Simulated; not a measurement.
# Charge state −1 of V_Hf in HfO2 (P2_1/c), part 2 of 2

Wanted: the geometry of V_Hf at charge −1 in HfO2 (P2_1/c), and the states that it brings. We take a cell of 96 host atoms with 1 Hf taken out.

Plane-wave PAW DFT, r2SCAN; relaxation and single points of a defect supercell at fixed charge in a uniform background.

So far: Starting point; Relaxation, r2SCAN.

## (3) Single point on the relaxed structure

Level of this step: plane-wave PAW DFT, r2SCAN; single point of a charged defect supercell on the structure relaxed with r2SCAN; PAW set soft_1.

Defect states can disperse in a cell of this size, so the energy is taken again at a 2×2×2 shifted mesh, on the relaxed structure. This run also reports how far each state near the gap is spread, and the spin density at the nuclei.

The sampling is now a 2×2×2 shifted mesh.

qm1_M1.point/input.yaml

```yaml
crystal:
  checkpoint: "../qm1_M1.relax.run"
  host: checkpoint
total_charge: -1
basis:
  ecutwfc: 500
  xc_grid: 2
hamiltonian:
  xc: r2scan
  pseudopotentials: { kind: paw, paw: { folder: soft_1 } }
kpoints:
  mp_grid: { grid: [2, 2, 2], shift: [0.5, 0.5, 0.5] }
magnetization:
  spin_polarized: true
  initial_magnetization: 1
  spin_locking: { lock_magnetization: hard }
scf:
  occupations: { method: fermi_dirac, width: 0.01 }
  max_iter: 100
output:
  forces: true
  eigenvalues: true
  charged_corrections:
    epsilon: [[5.04, 0.0, 0.14], [0.0, 5.07, 0.0], [0.14, 0.0, 4.75]]
    static_epsilon: [[20.65, 0.0, 1.35], [0.0, 18.84, 0.0], [1.35, 0.0, 15.26]]
    defect_position: [0.638089, 0.520914, 0.604131]
  eigenstates: { localisation: true }
  populations: true
  efg: {}
checkpoint:
  read: "../qm1_M1.relax.run"
  write: "../qm1_M1.point.run"
  compress: false
  write_wavefunctions: false
  write_every: 100000
```

Started as:

```bash
$ dft run input.yaml --threads 10 --pin off --max-ram 37683MiB --backend cuda --events-out ev --progress --plain --runs-dir out
```

Numbers of over 12 decimals in the logs are rounded to 6 here.

The program printed:

```text
[...]
crystal.checkpoint: the structure is that of <dir>, a `relax` run, at its step 15: its result, under r2scan at a charge of -1 e; 95 atoms read, 0 with a starting moment; crystal.structure_sha256 for this input is
Hf: output.efg is read without spin–orbit coupling, which moves field gradients at and beside such atoms by some per cent and up to a factor of two; PAW files take it under magnetization.noncollinear and magnetization.spin_orbit
[...]
GPU FFT provider: cuFFT
GPU libraries: cuBLAS 13.8.2, cuFFT 12.4.0, cuSOLVER 12.3.4
Crystal: 95 atoms, lattice volume = 1107.655 Å³
Basis set: ecut = 500 eV, 28081 PW (Γ), exchange–correlation on 150×160×160 points (8 copies of the dense FFT grid, shifted against one another)
Bands: 716, of which v1, the nominal top of the filled ones, is band 596 counted from 1 (595 counted from 0)
Symmetry: 1 space group operations
[...]
k-points: 4 of 8 (time reversal used)
[...]
Stability of the state it starts from, as read at its close in the collinear treatment: not read, because the mixer in use, unlike msr1, does not test its closes by its own steps (another_mixer); its run was given moments
Starting moments: Σ|m| = 1 μB on 95 of 95 sites; this step starts from the density that it was given
[...]
GPU buffer pool allocated for 480000 grid points (all kernels)
[...]
SCF iter   6: F=-524305.414026 eV  HF=-524305.414026 eV  |F-HF|=6.98e-10  |Δ(HF+E_count)|=   1.96e-8  Δρ=1.66e-6 (↑1.46e-6 ↓1.66e-6)  dr2=6.97e-8  dr2_τ=9.47e-10  dr2_m=8.05e-10  M=1.000 μB ∫|m|=3.339 μB  ethr=8.40e-12  ⟨swp⟩=3.0  Hψ=15288  notcnv=0
SCF 1 converged in 6 iterations: F = -524305.414026 eV  dr2 = 6.97e-8
[...]
some or all of what a close reads of its open shells is tried by no SCF: some or all of their fillings by name were not asked, since the model of its bands would take too long in so large a cell. [...]
this state was not tested for a lower state beside it, because the mixer in use, unlike msr1, does not test its closes by its own steps (another_mixer; see scf.mixing.algorithm and scf.lower_state_search)
SCF converged after 6 iterations
Magnetization: 1.0000 μB (596.0000 up, 595.0000 down)
Absolute magnetization: 3.3457 μB (∫|ρ↑−ρ↓|, with the PAW one-centre terms)
[...]
Per-site moments (μB) at R_I (Å): [(-0.00255046, 0.838224), (0.000499005, 0.838391), (-6.830690476418848e-5, 0.842113), [... 92 left out ...]
Free energy (F): -524305.414026 eV
[...]
Internal energy: -524305.414026 eV  (E = F + TS)
E sigma→0 (E₀):  -524305.414026 eV
Fermi energy:    12.543735 (↑ 12.663237, ↓ 12.541236) eV
[...]
--- Forces (eV/Å), atoms counted from 1 ---
  atom   1  Hf    -0.00469155     0.00112537    -0.00166166
  atom   2  Hf    -0.00154634     0.00157877    -0.00230791
  [... 19 atoms left out ...]
  atom  22  O     -0.00393993     0.00433655     0.00259188
  [... 27 atoms left out ...]
  atom  50  Hf    -0.00252297     0.00794826    -0.00181064
  [... 2 atoms left out ...]
  atom  53  O     -0.00106617    -0.00147901    -0.00331835
  [... 9 atoms left out ...]
  atom  63  Hf     0.00057599    -0.00055885     0.00472473
  [... 4 atoms left out ...]
  atom  68  O     -0.00437006     0.00164295    -0.00031721
  [... 15 atoms left out ...]
  atom  84  O     -0.00308322    -0.00414481     0.00153562
  [... 2 atoms left out ...]
  atom  87  Hf    -0.00259780    -0.00199677     0.00815624
  [... 1 atom left out ...]
  atom  89  O      0.00260619    -0.00358116    -0.00182617
  atom  90  O      0.00024741    -0.00003660     0.00157138
  [... 1 atom left out ...]
  atom  92  O     -0.00156008     0.00427824     0.00525535
  [... 3 atoms left out ...]
  max |Σ_I F_I| component: 3.06e-3 eV/Å
--- PAW observables at the nuclei: V_zz in 10²¹ V/m², potentials from the cell's mean, atoms counted from 1 ---
  [... 42 lines on atoms farther from the defect left out ...]
  atom  22  O  V_zz =   +20.288795   η = 0.2417   by run symmetry: allowed
            electrostatic potential = -628.671335 V   contact ρ = 2159.324103 e/Å³   contact ρ_s (e/Å³): all electrons -0.662192, valence -1.943434
  [... 54 lines on atoms farther from the defect left out ...]
  atom  50  Hf V_zz =   -13.370874   η = 0.4906   by run symmetry: allowed
[...]
atom  53  O  V_zz =    +1.544310   η = 0.8532   by run symmetry: allowed
[...]
atom  63  Hf V_zz =    -9.966545   η = 0.6529   by run symmetry: allowed
[...]
atom  68  O  V_zz =    -2.391374   η = 0.3788   by run symmetry: allowed
[...]
atom  84  O  V_zz =   +17.268999   η = 0.3271   by run symmetry: allowed
[...]
atom  87  Hf V_zz =    +9.249509   η = 0.9010   by run symmetry: allowed
[...]
atom  89  O  V_zz =    -4.139666   η = 0.1375   by run symmetry: allowed
[...]
atom  90  O  V_zz =    -2.000726   η = 0.8805   by run symmetry: allowed
[...]
atom  92  O  V_zz =   +22.176329   η = 0.0993   by run symmetry: allowed
[...]
F Makov-Payne    = n/a  (the rows are of the electrons' constant alone; dft place-levels tells what screens the charge)
[...]
--- Band table (eV; the first three rows and the last of 8) ---
[...]
[... further k-points left out ...]
--- Löwdin populations: 95 sites ---
  site symbol       q [e]    m [muB]
     0     Hf     24.5029    -0.0052
     1     Hf     24.4965     0.0101
  [... 19 atoms left out ...]
    21      O      6.4278    -0.7857
  [... 27 atoms left out ...]
    49     Hf     24.4838    -0.0014
  [... 2 atoms left out ...]
    52      O      6.6719     0.0021
  [... 9 atoms left out ...]
    62     Hf     24.4850     0.0002
  [... 4 atoms left out ...]
    67      O      6.6797    -0.0072
  [... 15 atoms left out ...]
    83      O      6.4450     0.6972
  [... 2 atoms left out ...]
    86     Hf     24.4798    -0.0013
  [... 1 atom left out ...]
    88      O      6.6836     0.0044
    89      O      6.6837     0.0320
  [... 1 atom left out ...]
    91      O      6.4222     0.8713
  [... 3 atoms left out ...]
  spilling = 0.002730 (of n_electrons = 1191.000000)
```

The job ended after 27 s (1 × NVIDIA H100 80GB HBM3 with 10 threads of AMD EPYC 7R13 (Zen 3), shared host; peak memory 5.2 GiB).

The column dr2 measures how far the density is from self-consistency, as an energy; F and HF (Harris–Foulkes) agree once it is small.

Under r2SCAN at a 2×2×2 shifted mesh the largest force component on this structure is 0.01 eV/Å.

From eigenstates.tsv, first k-point; energies on the run's zero. The participation number counts the atoms that a state is spread over, of 95; bands count from 0.

```csv
spin,band,energy (eV),occupation,participation,largest share on,share
down,589,11.775,1.00,37.8,O93,0.07
down,590,11.803,1.00,32.9,O90,0.08
down,591,11.880,1.00,26.8,O89,0.10
down,592,11.918,1.00,29.5,O60,0.07
down,593,12.034,1.00,11.2,O68,0.21
down,594,12.090,1.00,20.3,O71,0.10
down,595,12.979,0.00,2.8,O84,0.55
down,596,13.286,0.00,2.1,O92,0.68
down,597,16.928,0.00,50.7,Hf52,0.04
down,598,17.011,0.00,50.8,Hf74,0.05
down,599,17.131,0.00,54.2,Hf27,0.04
up,590,11.750,1.00,30.3,O53,0.09
up,591,11.774,1.00,36.5,O45,0.05
up,592,11.864,1.00,26.5,O89,0.10
up,593,11.904,1.00,28.8,O60,0.06
up,594,12.024,1.00,10.0,O68,0.24
up,595,12.090,1.00,19.7,O71,0.12
up,596,13.227,0.00,2.0,O22,0.68
up,597,16.924,0.00,51.7,Hf52,0.04
up,598,17.007,0.00,49.8,Hf74,0.05
up,599,17.120,0.00,52.3,Hf27,0.05
up,600,17.236,0.00,49.4,Hf1,0.05
```

Under r2SCAN at the first k-point of a 2×2×2 shifted mesh, the highest filled state is spin down, spread over 20 of 95 atoms, and the lowest empty one, 0.89 eV above it, is spin down, spread over 3 of 95 atoms.

Löwdin populations of the atoms near the centre, and their excess over far atoms of the same element, which can also hold differences between inequivalent host sites (the log counts sites from 0):

```csv
atom,distance from the centre (Å),electrons,excess
O92,2.12,6.422,-0.287
O22,2.22,6.428,-0.282
O68,2.31,6.680,-0.030
O90,2.38,6.684,-0.026
O53,2.40,6.672,-0.037
O89,2.44,6.684,-0.026
O84,2.47,6.445,-0.264
Hf87,3.31,24.480,-0.029
```

The largest moments in the atoms' spheres: O92 0.75, O22 -0.68, O84 0.60, O81 0.24, O5 -0.17, O46 0.09 μB.

From the caveats of place-levels on the r2SCAN run of this state at a 2×2×2 shifted mesh, each cut to its opening words:

- charge −1 (1 μB): it parts from the run at its places by a charge that spreads by about 2.8 Å along one vector (1.8 Å or more is wide), by its potential at epsilon [[5.04, 0, [...]
- charge −1 (1 μB): the far atoms show a dipole or second moment of the defect's charge, for which the correction takes or leaves out 0.145 eV: further moments aren't read, and [...]
- charge −1 (1 μB): its displacements don't fall off away from the defect: farther atoms stand 0.029 Å off the host's places
- charge −1 (1 μB): flagged: stability check not made

## (4) What came out

| Quantity | Value |
| --- | --- |
| charge | −1 |
| total moment | 1.00 μB, locked in the input |
| energy gained in the first finished relaxation of this state as set up | 4.19 eV, from the randomly displaced start |
| largest displacement from the ideal sites | 0.44 Å |
| atoms nearest to the centre | O 2.12, O 2.22, O 2.31, O 2.38, O 2.40, O 2.44, O 2.47 Å |
| correction by place-levels, image charge and alignment (r2SCAN) | 0.58 eV |
| highest filled state at the first k-point | spin down, spread over 20 of 95 atoms |
| lowest empty state at the first k-point | 0.89 eV above it, spin down, spread over 3 of 95 atoms |
| largest moment in an atom's sphere | 0.75 μB on O92; 1 other comes within a tenth of that |

**Reading.** With three holes on this vacancy, spin 3/2 (3 μB) is the likely ground state, so this state at a lower moment may be an excited one. place-levels (r2SCAN) holds charge −1 at 3 μB (lowest) and 1 μB (0.01 eV over the lowest), and puts (0/−1) at 0.12 eV and (−1/−2) at 0.58 eV above the valence top, with a gap of 4.60 eV. At charge −1 the cell relaxes by 4.19 eV from its start (a figure that depends in part on that start) in its first finished relaxation; after the last one (r2SCAN) atoms stand up to 0.44 Å from the ideal sites; at the first k-point the highest filled state is spread over 20 of 95 atoms and the lowest empty one lies 0.89 eV above it. The energy fell by 4.194 eV from the randomly displaced start; against the sites as typed, O84 ends farthest off, by 0.44 Å, once the mean shift is taken out. Keep in mind: r2SCAN makes the gap too small and tends to spread out bound carriers; spin–orbit coupling, which can matter with heavy atoms, is left out.

[Logs are printed without paths, hosts, clocks, repeated set-up lines and the standing remarks that a program may print on its own settings, such as how far it seeks lower states.]

[Hosts, paths, dates, database ids (printed as entryN), source tags and the programs' standing remarks are cut or masked in the printed files.]

[A defect's name tells the site on which it was built; relaxed atoms can leave that site.]

[For some hosts the program warned that the k-mesh of the response run may be too coarse for force constants and the static dielectric constant; such warnings are not shown here.]
